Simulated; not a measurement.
# Work function of Nb(111): what the settings cost and change

Aim: the work function of Nb(111) across levels of theory at one geometry.

Method: plane-wave DFT, PBE, built-in PAW, in the first sound run; inputs show where later runs differ.

Experimental background.

For Nb (clean (111) face, a compiled value), “Anisotropic work function of elemental crystals” (2019, arxiv:1902.07811) quotes earlier work: work function (clean (111) face, a compiled value) 4.08 eV.

## (1) Starting point

The cell holds 11 atoms: 11 Nb. Cell: a = 4.667 Å, b = 4.667 Å, c = 27.526 Å, α = 90.0°, β = 90.0°, γ = 60.0°. Vacuum lies along c.

As a file:

```cif
data_structure
_symmetry_space_group_name_H-M 'P 1'
_symmetry_Int_Tables_number 1
_cell_length_a 4.6669
_cell_length_b 4.6669
_cell_length_c 27.5263
_cell_angle_alpha 90.000
_cell_angle_beta 90.000
_cell_angle_gamma 60.000
_cell_volume 519.20
loop_
_atom_site_label
_atom_site_type_symbol
_atom_site_fract_x
_atom_site_fract_y
_atom_site_fract_z
_atom_site_occupancy
Nb1 Nb 0.66667 0.66667 0.32696 1
Nb2 Nb 0.00000 0.00000 0.36157 1
Nb3 Nb 0.33333 0.33333 0.39618 1
Nb4 Nb 0.66667 0.66667 0.43078 1
Nb5 Nb 0.00000 0.00000 0.46539 1
Nb6 Nb 0.33333 0.33333 0.50000 1
Nb7 Nb 0.66667 0.66667 0.53461 1
Nb8 Nb 0.00000 0.00000 0.56922 1
Nb9 Nb 0.33333 0.33333 0.60382 1
Nb10 Nb 0.66667 0.66667 0.63843 1
Nb11 Nb 0.00000 0.00000 0.67304 1
```

## (2) Run, setting PBE, built-in PAW (420 eV)

A work function rests on the faint tail of the density, so the SCF threshold is tight. PBE on the default files comes first; the next runs keep the geometry and change functional or files, each at the cutoff that its files recommend; a relaxation and, for heavy metals, spin-orbit coupling close the ladder.

The input, input.yaml:

```yaml
crystal:
  lattice:
    - [4.6669047558, 0.0, 0.0]
    - [2.3334523779, 4.0416580756, 0.0]
    - [0.0, 0.0, 27.5262794416]
  atoms:
    - { symbol: Nb, position: [0.6666666667, 0.6666666667, 0.3269602788] }
    - { symbol: Nb, position: [0.0, 0.0, 0.361568223] }
    - { symbol: Nb, position: [0.3333333333, 0.3333333333, 0.3961761673] }
    - { symbol: Nb, position: [0.6666666667, 0.6666666667, 0.4307841115] }
    - { symbol: Nb, position: [0.0, 0.0, 0.4653920558] }
    - { symbol: Nb, position: [0.3333333333, 0.3333333333, 0.5] }
    - { symbol: Nb, position: [0.6666666667, 0.6666666667, 0.5346079442] }
    - { symbol: Nb, position: [0.0, 0.0, 0.5692158885] }
    - { symbol: Nb, position: [0.3333333333, 0.3333333333, 0.6038238327] }
    - { symbol: Nb, position: [0.6666666667, 0.6666666667, 0.638431777] }
    - { symbol: Nb, position: [0.0, 0.0, 0.6730397212] }
kpoints:
  mp_grid: { grid: [10, 10, 1] }
hamiltonian:
  xc: pbe
scf:
  occupations: { method: fermi_dirac, width: 0.1 }
  convergence: { dr2_threshold: 1.0e-09 }
efield:
  axis: 3
  dipole_correction: true
  ramp_position: 0.97
  ramp_width: 0.06
output:
  write_potential: true
  write_density: true
  volumetric_format: npy
  elf: true
```

On the command line:

```console
$ dft run input.yaml --threads 4 --pin off --max-ram 6144MiB --backend cpu --events-out ev --progress --plain --runs-dir out
```

Numbers of over 12 decimals in the logs are rounded to 6 here.

The program printed:

```text
Engine: dft, aarch64-unknown-linux-gnu
Pseudopotentials: kind: paw
Pseudopotential: Nb, paw, valence charge 13, recommended cutoff 420 eV (normal), Nb.paw
Functional definition: PBE
  parameter kappa = 0.804
  parameter beta = 0.066725
  exchange = pbe_x(kappa = kappa, mu = beta*pi^2/3)
  correlation = pbe_c(beta = beta)
Crystal: 11 atoms, lattice volume = 519.202 Å³
Basis set: ecut = 420 eV, 10177 PW (Γ)
Bands: 86, of which v1, the nominal top of the filled ones, is band 72 counted from 1 (71 counted from 0)
Symmetry: 6 space group operations
k-points: 14 of 100 (time reversal used)
Non-local potential: Nb, projectors of the file, l = 0: 3, l = 1: 2, l = 2: 2, l = 3: 1
PAW form: soft (Blöchl's): semilocal exchange-correlation on the pseudo side does not see the compensation charge
PAW one-centre angular grid: Nb, 590 points (default); XC on 64 Gauss nodes
Initial density: superposition of atomic densities (neutral atoms: chi_scale 0, normalization atom), corrected by the library's trained network
Initial wavefunctions: pseudopotential atomic-orbital guess
Functional: x = pbe(κ = 0.804, μ = 0.219515), c = pbe(β = 0.066725)
SCF iter   1: F=—  HF=-50069.245492 eV  |F-HF|=—  |Δ(HF+E_count)|=         —  Δρ=8.16e-3  dr2=5.94e0  ethr=1.77e-3  p=0.000 e·Å  D=1.43e-13 V/Å  ΔV_dip=-0.00 eV  dr2_dipole=1.91e-7  V_vac-E_F(+/−)=3.81/3.81 eV  ⟨swp⟩=9.8  Hψ=5728  notcnv=0
efield: sawtooth ramp at fractional position 0.9700 (set: `efield.ramp_position`, or a place that a band, a saddle search or an elastic batch's reference lends), width 0.0600; the density the first Hamiltonian is built on has a dipole p = 0.000 e·Å; the dipole correction subtracts the counter field D = 1.43e-13 V/Å, which shifts the + side's vacuum level by -0.00 eV against the − side's; the planar-averaged density in the ramp window peaks in size at 1.9e-5 e/Å³
preconditioner: auto → LDOS  [metal: Δε(μ)=0.024 eV  Ē_g=3.042 eV  σ=0.100 eV  W_gap=0.06  n_scr=96 (ndim 8)  ℏωp=12.1 eV  f_vac=0.536  D(μ)=14.17/eV (n_scr^D=96)  β→1.0]
SCF iter   2: F=—  HF=-50069.130064 eV  |F-HF|=—  |Δ(HF+E_count)|=   1.15e-1  Δρ=3.41e-3  dr2=5.95e-1  ethr=1.77e-3  p=0.000 e·Å  D=6.81e-7 V/Å  ΔV_dip=-0.00 eV  dr2_dipole=4.29e-7  V_vac-E_F(+/−)=3.32/3.32 eV  ⟨swp⟩=2.9  Hψ=1511  notcnv=0
SCF iter   3: F=—  HF=-50069.116926 eV  |F-HF|=—  |Δ(HF+E_count)|=   1.31e-2  Δρ=6.95e-4  dr2=1.61e-2  ethr=4.16e-4  p=0.000 e·Å  D=2.84e-5 V/Å  ΔV_dip=-0.00 eV  dr2_dipole=9.05e-7  V_vac-E_F(+/−)=3.44/3.45 eV  ⟨swp⟩=2.1  Hψ=1293  notcnv=0  defer=1
SCF iter   4: F=—  HF=-50069.116975 eV  |F-HF|=—  |Δ(HF+E_count)|=   4.91e-5  Δρ=1.79e-4  dr2=2.94e-4  ethr=1.13e-5  p=-0.000 e·Å  D=-6.12e-7 V/Å  ΔV_dip=0.00 eV  dr2_dipole=1.15e-7  V_vac-E_F(+/−)=3.42/3.42 eV  ⟨swp⟩=2.1  Hψ=1523  notcnv=0
SCF iter   5: F=—  HF=-50069.117006 eV  |F-HF|=—  |Δ(HF+E_count)|=   3.08e-5  Δρ=5.44e-5  dr2=2.79e-5  ethr=2.06e-7  p=0.000 e·Å  D=5.90e-6 V/Å  ΔV_dip=-0.00 eV  dr2_dipole=2.02e-8  V_vac-E_F(+/−)=3.41/3.41 eV  ⟨swp⟩=2.7  Hψ=1703  notcnv=0
SCF iter   6: F=—  HF=-50069.117024 eV  |F-HF|=—  |Δ(HF+E_count)|=   1.84e-5  Δρ=1.87e-5  dr2=4.26e-6  ethr=1.95e-8  p=-0.000 e·Å  D=-9.23e-7 V/Å  ΔV_dip=0.00 eV  dr2_dipole=5.59e-9  V_vac-E_F(+/−)=3.41/3.41 eV  ⟨swp⟩=3.2  Hψ=2521  notcnv=0
SCF iter   7: F=—  HF=-50069.117750 eV  |F-HF|=—  |Δ(HF+E_count)|=   7.26e-4  Δρ=4.72e-6  dr2=1.75e-7  ethr=2.98e-9  p=0.000 e·Å  D=1.00e-6 V/Å  ΔV_dip=-0.00 eV  dr2_dipole=1.08e-9  V_vac-E_F(+/−)=3.41/3.41 eV  ⟨swp⟩=2.6  Hψ=2229  notcnv=0
SCF iter   8: F=—  HF=-50069.117750 eV  |F-HF|=—  |Δ(HF+E_count)|=   1.43e-7  Δρ=1.24e-6  dr2=1.51e-8  ethr=1.22e-10  p=0.000 e·Å  D=2.12e-7 V/Å  ΔV_dip=-0.00 eV  dr2_dipole=5.18e-11  V_vac-E_F(+/−)=3.41/3.41 eV  ⟨swp⟩=2.5  Hψ=2186  notcnv=0
SCF iter   9: F=—  HF=-50069.117750 eV  |F-HF|=—  |Δ(HF+E_count)|=   1.29e-8  Δρ=4.66e-7  dr2=2.49e-9  ethr=1.06e-11  p=0.000 e·Å  D=4.78e-7 V/Å  ΔV_dip=-0.00 eV  dr2_dipole=2.08e-11  V_vac-E_F(+/−)=3.41/3.41 eV  ⟨swp⟩=2.8  Hψ=2325  notcnv=0
SCF iter  10: F=-50069.117750 eV  HF=-50069.117750 eV  |F-HF|=3.64e-11  |Δ(HF+E_count)|=  7.79e-10  Δρ=1.57e-7  dr2=2.14e-10  ethr=1.00e-12  p=0.000 e·Å  D=3.24e-7 V/Å  ΔV_dip=-0.00 eV  dr2_dipole=6.27e-14  V_vac-E_F(+/−)=3.41/3.41 eV  ⟨swp⟩=7.7  Hψ=3150  notcnv=0
SCF 1 converged in 10 iterations: F = -50069.117750 eV  dr2 = 2.14e-10
  greatest PAW one-centre occupation: 0.998 electrons in one spin orbital (limit 2), on the Nb atom at site 5 (counted from 0), in its partial waves of l = 0
WARN: The output density's exchange-correlation potential varies sharply where the density is thin. Do not read a vacuum level from v_tot or v_xc, or from such a field of the output density. On a cell that repeats whose density bears no net charge and no dipole along the vacuum's axis use v_es (v_loc + v_h of the components); under efield.dipole_correction with no amplitude use v_es + v_field, which holds any externa [...]
SCF converged after 10 iterations
Free energy (F): -50069.117750 eV
Harris-Foulkes:  -50069.117750 eV  (|F-HF|=3.64e-11)
Internal energy: -50068.601327 eV  (E = F + TS)
E sigma→0 (E₀):  -50068.859539 eV
Entropy (-TS):   -0.516423 eV (-46.948 meV/atom)
Fermi energy:    4.772533 eV
Dipole field:    D = 0.000001 V/Å  (p = 0.000002 e·Å, saw-weighted, corrected)
Work function:   Φ+ = 3.4119 eV   Φ− = 3.4119 eV
Levels:          The Fermi level and band energies are counted from a zero that moves with the ramp; work functions are not
--- Per-component energies (eV) ---
  E_band       = -2612.236611
  E_kinetic    = 4327.548649
  E_local      = -179822.998545  (includes V_loc(G=0)·N_el)
  E_nonlocal   = 1325.274945
  E_hartree    = 87536.466551
  E_xc         = -1921.417927
  E_vxc        = -2329.557849  (∫ρ·V_xc dr)
  E_paw        = -33808.556915  (= ΣΔE_a)
  E_vpaw       = -1185.437924  (= ΣTr[D̂ρ^β])
  E_aug_tail   = 0.000074  (compensation charges beyond the density's cutoff)
  E_efield     = 0.000000  (sawtooth field / dipole correction)
  E_vefield    = 0.000000  (∫n·V_field dr)
  E_ewald      = 72295.081842
  E_smearing   = -0.516423  (= −TS)
  E_closure    = 0.000000  (closes the sum)
  Σ components = -50069.117750   (vs F -50069.117750, Δ=0.00e0)
--- Band table (eV; the first three rows and the last of 14) ---
  k-point 0: bands = [... 68 lower, 4.1886, 4.3713, 4.3713, 4.4886, 4.4886, 4.9043, 4.9043, 4.9453, ... 10 higher]
  k-point 1: bands = [... 68 lower, 4.2637, 4.4628, 4.4639, 4.5956, 4.6125, 4.8993, 4.9386, 5.0178, ... 10 higher]
  k-point 2: bands = [... 68 lower, 4.5383, 4.5523, 4.7085, 4.8139, 4.9252, 4.9824, 5.0604, 5.1974, ... 10 higher]
  k-point 13: bands = [... 68 lower, 4.4252, 4.5296, 4.5525, 4.7520, 4.7916, 4.8869, 4.9401, 5.2979, ... 10 higher]
```

Elapsed: 60 s, on 4 threads of Arm Neoverse N1, shared host; peak memory 1.4 GiB.

Reading the cycles: dr2 is the Hartree energy of the density residual (eV), the measure of convergence; HF is the Harris–Foulkes estimate of the energy, which meets the free energy F at convergence.

Numbers from this step:

```
energy at zero smearing   : -50068.8595 eV
work function, upper face : 3.412 eV
```

Running mean over 0.9526 Å of the planar mean; the ramp of the sawtooth is left out. The electron's electrostatic potential energy less the Fermi level by z:

z (Å), electron's electrostatic potential energy less the Fermi level (eV) and a bar from the least value:
```
        4        3.4 ##############################
        5        3.4 ##############################
        6        3.4 ##############################
        7        3.1 #############################
        8        0.4 ########################
        9       -8.5 #####
       10      -10.9 
       11      -11.0 
       12      -10.9 
       13      -11.0 
       14      -11.0 
       15      -10.9 
       16      -11.0 
       17      -10.9 
       18      -10.6 #
       19       -4.3 ##############
       20        2.4 ############################
       21        3.3 ##############################
       22        3.4 ##############################
       23        3.4 ##############################
       24        3.4 ##############################
```

Electrostatic potential energy in the ca plane at fractional y = 0.000, with atoms of Nb within 0.2 Å of it. With pseudopotentials it is smooth inside the atoms' cores, unlike the true potential.

Ten even steps from '0' (-72 eV) to '9' (8 eV), each cell a mean:
```
99998400158973001689730026997200278999999999
99999743579986435899864468998644689999999999
99999988899999888999998889999888899999999999
99999999999999999999999999999999999999999999
99999999999999999999999999999999999999999999
99999999999999999999999999999999999999999999
99999999999999999999999999999999999999999999
99999999999999999999999999999999999999999999
99999999999999999999999999999999999999999999
99999876789998667899986679999766789999999999
99998521369985213799851147997411479999999999
99997300058973001589720016896100168999999999
```
Columns run along c (16.0 Å, from fractional 0.27 to 0.85 of the cell; values clipped at the 3rd and 97th percentile), rows up along a (4.7 Å). Atoms in or near the plane, at fractional coordinates: Nb at (0.36, 0.00), Nb at (0.47, 0.00), Nb at (0.57, 0.00), Nb at (0.67, 0.00).

ELF in the ca plane at fractional y = 0.000, with atoms of Nb within 0.2 Å of it. It is the smooth field of the valence electrons, not physical close to the nuclei.

Values, 7 rows by 16 columns, each cell a mean:
```
0.30 0.27 0.65 0.44 0.36 0.65 0.38 0.40 0.65 0.35 0.46 0.65 0.22 0.04 0.01 0.00
0.30 0.31 0.32 0.33 0.36 0.31 0.35 0.34 0.31 0.37 0.36 0.31 0.10 0.04 0.01 0.00
0.14 0.26 0.41 0.35 0.35 0.41 0.36 0.36 0.40 0.34 0.35 0.35 0.23 0.07 0.01 0.00
0.09 0.17 0.36 0.28 0.28 0.36 0.28 0.27 0.34 0.27 0.26 0.34 0.29 0.08 0.01 0.00
0.18 0.31 0.38 0.37 0.39 0.38 0.39 0.39 0.37 0.38 0.39 0.31 0.19 0.06 0.01 0.00
0.32 0.27 0.42 0.32 0.32 0.42 0.32 0.31 0.42 0.34 0.35 0.43 0.11 0.04 0.01 0.00
0.28 0.30 0.58 0.49 0.40 0.57 0.43 0.45 0.57 0.38 0.50 0.58 0.27 0.04 0.01 0.00
```
Columns run along c (16.0 Å, from fractional 0.27 to 0.85 of the cell), rows up along a (4.7 Å). Atoms in or near the plane, at fractional coordinates: Nb at (0.36, 0.00), Nb at (0.47, 0.00), Nb at (0.57, 0.00), Nb at (0.67, 0.00).

Valence density in the ca plane at fractional y = 0.000, with atoms of Nb within 0.2 Å of it. It is the smooth field of the valence electrons, not physical close to the nuclei.

Values in e/Å³, 7 rows by 16 columns, each cell a mean:
```
0.0 0.4 3.6 1.4 0.7 3.8 0.9 1.1 3.8 0.6 1.5 3.5 0.3 0.0 0.0 0.0
0.0 0.1 0.5 0.3 0.3 0.6 0.3 0.3 0.6 0.2 0.3 0.5 0.1 0.0 0.0 0.0
0.0 0.1 0.2 0.2 0.2 0.2 0.2 0.2 0.2 0.2 0.2 0.1 0.0 0.0 0.0 0.0
0.0 0.1 0.2 0.2 0.3 0.2 0.3 0.3 0.2 0.3 0.2 0.1 0.0 0.0 0.0 0.0
0.0 0.1 0.2 0.2 0.2 0.2 0.2 0.2 0.2 0.2 0.2 0.1 0.0 0.0 0.0 0.0
0.0 0.2 1.1 0.5 0.3 1.2 0.4 0.4 1.2 0.3 0.5 1.1 0.1 0.0 0.0 0.0
0.0 0.5 4.3 1.8 0.9 4.5 1.2 1.4 4.5 0.8 1.9 4.2 0.4 0.0 0.0 0.0
```
Columns run along c (16.0 Å, from fractional 0.27 to 0.85 of the cell), rows up along a (4.7 Å). Atoms in or near the plane, at fractional coordinates: Nb at (0.36, 0.00), Nb at (0.47, 0.00), Nb at (0.57, 0.00), Nb at (0.67, 0.00).

The work function is 3.412 eV.

## (3) Run

This step: plane-wave DFT, LDA, built-in PAW.

input.yaml: that of step 2 with these lines changed.

```diff
@@ -20,3 +20,3 @@
 hamiltonian:
-  xc: pbe
+  xc: lda
 scf:
@@ -33,2 +33 @@
   volumetric_format: npy
-  elf: true
```

The program printed:

```text
[...]
Crystal: 11 atoms, lattice volume = 519.202 Å³
Basis set: ecut = 420 eV, 10177 PW (Γ)
Bands: 86, of which v1, the nominal top of the filled ones, is band 72 counted from 1 (71 counted from 0)
Symmetry: 6 space group operations
k-points: 14 of 100 (time reversal used)
[...]
k-point 0: bands = [... 68 lower, 3.9138, 4.0986, 4.0986, 4.2087, 4.2087, 4.6133, 4.6133, 4.6595, ... 10 higher]
  k-point 1: bands = [... 68 lower, 3.9911, 4.1863, 4.1891, 4.3180, 4.3410, 4.6095, 4.6540, 4.7317, ... 10 higher]
  k-point 2: bands = [... 68 lower, 4.2585, 4.2758, 4.4302, 4.5463, 4.6405, 4.7172, 4.7802, 4.9266, ... 10 higher]
  k-point 13: bands = [... 68 lower, 4.1524, 4.2569, 4.2781, 4.4806, 4.5206, 4.6140, 4.6733, 5.0171, ... 10 higher]
[key lines of the parts left out:]
SCF converged after 10 iterations
Free energy (F): -48861.137108 eV
Fermi energy:    4.497346 eV
Dipole field:    D = 0.000000 V/Å  (p = 0.000001 e·Å, saw-weighted, corrected)
Work function:   Φ+ = 3.6899 eV   Φ− = 3.6899 eV
```

It took 61 s on 4 threads; peak memory 1.4 GiB; 3.3 min of CPU time.

The work function is 3.690 eV, +0.278 eV from the run “PBE, built-in PAW (420 eV)”, at 0.96 times its CPU time.

## (4) Run

This step: plane-wave DFT, PBEsol, built-in PAW.

input.yaml: that of step 3 with these lines changed.

```diff
@@ -20,3 +20,3 @@
 hamiltonian:
-  xc: lda
+  xc: pbesol
 scf:
```

The program printed:

```text
[...]
Crystal: 11 atoms, lattice volume = 519.202 Å³
Basis set: ecut = 420 eV, 10177 PW (Γ)
Bands: 86, of which v1, the nominal top of the filled ones, is band 72 counted from 1 (71 counted from 0)
Symmetry: 6 space group operations
k-points: 14 of 100 (time reversal used)
[...]
k-point 0: bands = [... 68 lower, 4.0859, 4.2700, 4.2700, 4.3893, 4.3893, 4.8061, 4.8061, 4.8557, ... 10 higher]
  k-point 1: bands = [... 68 lower, 4.1613, 4.3618, 4.3627, 4.4961, 4.5126, 4.8008, 4.8444, 4.9280, ... 10 higher]
  k-point 2: bands = [... 68 lower, 4.4373, 4.4513, 4.6078, 4.7163, 4.8261, 4.8825, 4.9649, 5.1035, ... 10 higher]
  k-point 13: bands = [... 68 lower, 4.3236, 4.4271, 4.4510, 4.6494, 4.6875, 4.7842, 4.8358, 5.1902, ... 10 higher]
[key lines of the parts left out:]
SCF converged after 10 iterations
Free energy (F): -49443.079163 eV
Fermi energy:    4.672000 eV
Dipole field:    D = -0.000000 V/Å  (p = -0.000000 e·Å, saw-weighted, corrected)
Work function:   Φ+ = 3.4861 eV   Φ− = 3.4861 eV
```

It took 65 s on 4 threads; peak memory 1.4 GiB; 3.4 min of CPU time.

The work function is 3.486 eV, +0.074 eV from the run “PBE, built-in PAW (420 eV)”, at 0.99 times its CPU time.

## (5) Run

This step: plane-wave DFT, RPBE, built-in PAW.

input.yaml: that of step 4 with these lines changed.

```diff
@@ -20,3 +20,3 @@
 hamiltonian:
-  xc: pbesol
+  xc: rpbe
 scf:
```

The program printed:

```text
[...]
Crystal: 11 atoms, lattice volume = 519.202 Å³
Basis set: ecut = 420 eV, 10177 PW (Γ)
Bands: 86, of which v1, the nominal top of the filled ones, is band 72 counted from 1 (71 counted from 0)
Symmetry: 6 space group operations
k-points: 14 of 100 (time reversal used)
[...]
k-point 0: bands = [... 68 lower, 4.3075, 4.4900, 4.4900, 4.6080, 4.6080, 5.0270, 5.0270, 5.0774, ... 10 higher]
  k-point 1: bands = [... 68 lower, 4.3816, 4.5819, 4.5834, 4.7145, 4.7306, 5.0216, 5.0640, 5.1462, ... 10 higher]
  k-point 2: bands = [... 68 lower, 4.6584, 4.6730, 4.8286, 4.9325, 5.0463, 5.0995, 5.1843, 5.3180, ... 10 higher]
  k-point 13: bands = [... 68 lower, 4.5455, 4.6500, 4.6723, 4.8700, 4.9105, 5.0053, 5.0570, 5.4218, ... 10 higher]
[key lines of the parts left out:]
SCF converged after 10 iterations
Free energy (F): -50145.414470 eV
Fermi energy:    4.892384 eV
Dipole field:    D = 0.000002 V/Å  (p = 0.000007 e·Å, saw-weighted, corrected)
Work function:   Φ+ = 3.2625 eV   Φ− = 3.2625 eV
```

It took 63 s on 4 threads; peak memory 1.4 GiB.

The work function is 3.262 eV, -0.149 eV from the run “PBE, built-in PAW (420 eV)”, at 1.0 times its CPU time.

## (6) Slab

This step: plane-wave DFT, r2SCAN, built-in PAW.

input.yaml: that of step 5 with these lines changed.

```diff
@@ -20,3 +20,3 @@
 hamiltonian:
-  xc: rpbe
+  xc: r2scan
 scf:
```

The program printed:

```text
[...]
Crystal: 11 atoms, lattice volume = 519.202 Å³
Basis set: ecut = 500 eV, 13235 PW (Γ), exchange–correlation on 144×144×864 points (64 copies of the dense FFT grid, shifted against one another)
Bands: 86, of which v1, the nominal top of the filled ones, is band 72 counted from 1 (71 counted from 0)
Symmetry: 6 space group operations
[...]
k-point 0: bands = [... 68 lower, 4.1699, 4.3584, 4.3584, 4.4966, 4.4966, 4.9702, 4.9702, 5.0014, ... 10 higher]
  k-point 1: bands = [... 68 lower, 4.2418, 4.4624, 4.4651, 4.6012, 4.6066, 4.9612, 4.9888, 5.0839, ... 10 higher]
  k-point 2: bands = [... 68 lower, 4.5538, 4.5608, 4.7190, 4.8043, 4.9725, 4.9830, 5.1011, 5.2250, ... 10 higher]
  k-point 13: bands = [... 68 lower, 4.4113, 4.5216, 4.5534, 4.7467, 4.7884, 4.8975, 4.9333, 5.3354, ... 10 higher]
[key lines of the parts left out:]
SCF converged after 12 iterations
Free energy (F): -50193.463346 eV
Fermi energy:    4.782903 eV
Dipole field:    D = 0.000000 V/Å  (p = 0.000000 e·Å, saw-weighted, corrected)
Work function:   Φ+ = 3.3639 eV   Φ− = 3.3639 eV
```

The job ended after 2.3 min (4 threads; peak memory 2.5 GiB; 7.9 min of CPU time).

The work function is 3.364 eV, -0.048 eV from the run “PBE, built-in PAW (420 eV)”, at 2.3 times its CPU time.

## (7) Slab

This step: plane-wave DFT, PBE, JTH PAW.

input.yaml: that of step 6 with these lines changed.

```diff
@@ -20,3 +20,4 @@
 hamiltonian:
-  xc: r2scan
+  xc: pbe
+  pseudopotentials: { kind: paw, source: jth }
 scf:
```

The program printed:

```text
[...]
k-point 0: bands = [... 68 lower, 4.0694, 4.2512, 4.2512, 4.3702, 4.3702, 4.7873, 4.7873, 4.8248, ... 10 higher]
  k-point 1: bands = [... 68 lower, 4.1443, 4.3434, 4.3442, 4.4769, 4.4928, 4.7820, 4.8197, 4.8984, ... 10 higher]
  k-point 2: bands = [... 68 lower, 4.4192, 4.4328, 4.5893, 4.6936, 4.8071, 4.8619, 4.9408, 5.0772, ... 10 higher]
  k-point 13: bands = [... 68 lower, 4.3051, 4.4095, 4.4328, 4.6323, 4.6718, 4.7670, 4.8194, 5.1767, ... 10 higher]
[key lines of the parts left out:]
SCF converged after 13 iterations
Free energy (F): -50020.912034 eV
Fermi energy:    4.652910 eV
Dipole field:    D = -0.000000 V/Å  (p = -0.000000 e·Å, saw-weighted, corrected)
Work function:   Φ+ = 3.4113 eV   Φ− = 3.4113 eV
```

The job ended after 6 min (4 threads; peak memory 5.2 GiB; 21 min of CPU time).

The work function is 3.411 eV, -0.001 eV from the run “PBE, built-in PAW (420 eV)”, at 6.0 times its CPU time.

(Part 1 of 2 ends here.)

[Logs are printed without paths, hosts, clocks, repeated set-up lines and the standing remarks that a program may print on its own settings, such as how far it seeks lower states.]

[Hosts, paths, dates, database ids (printed as entryN), source tags and the programs' standing remarks are cut or masked in the printed files.]

[Maps of the electrostatic potential energy from the program leave out the sawtooth potential of an applied field or a dipole correction, so their vacuum need not be flat; planar profiles and work functions include it.]
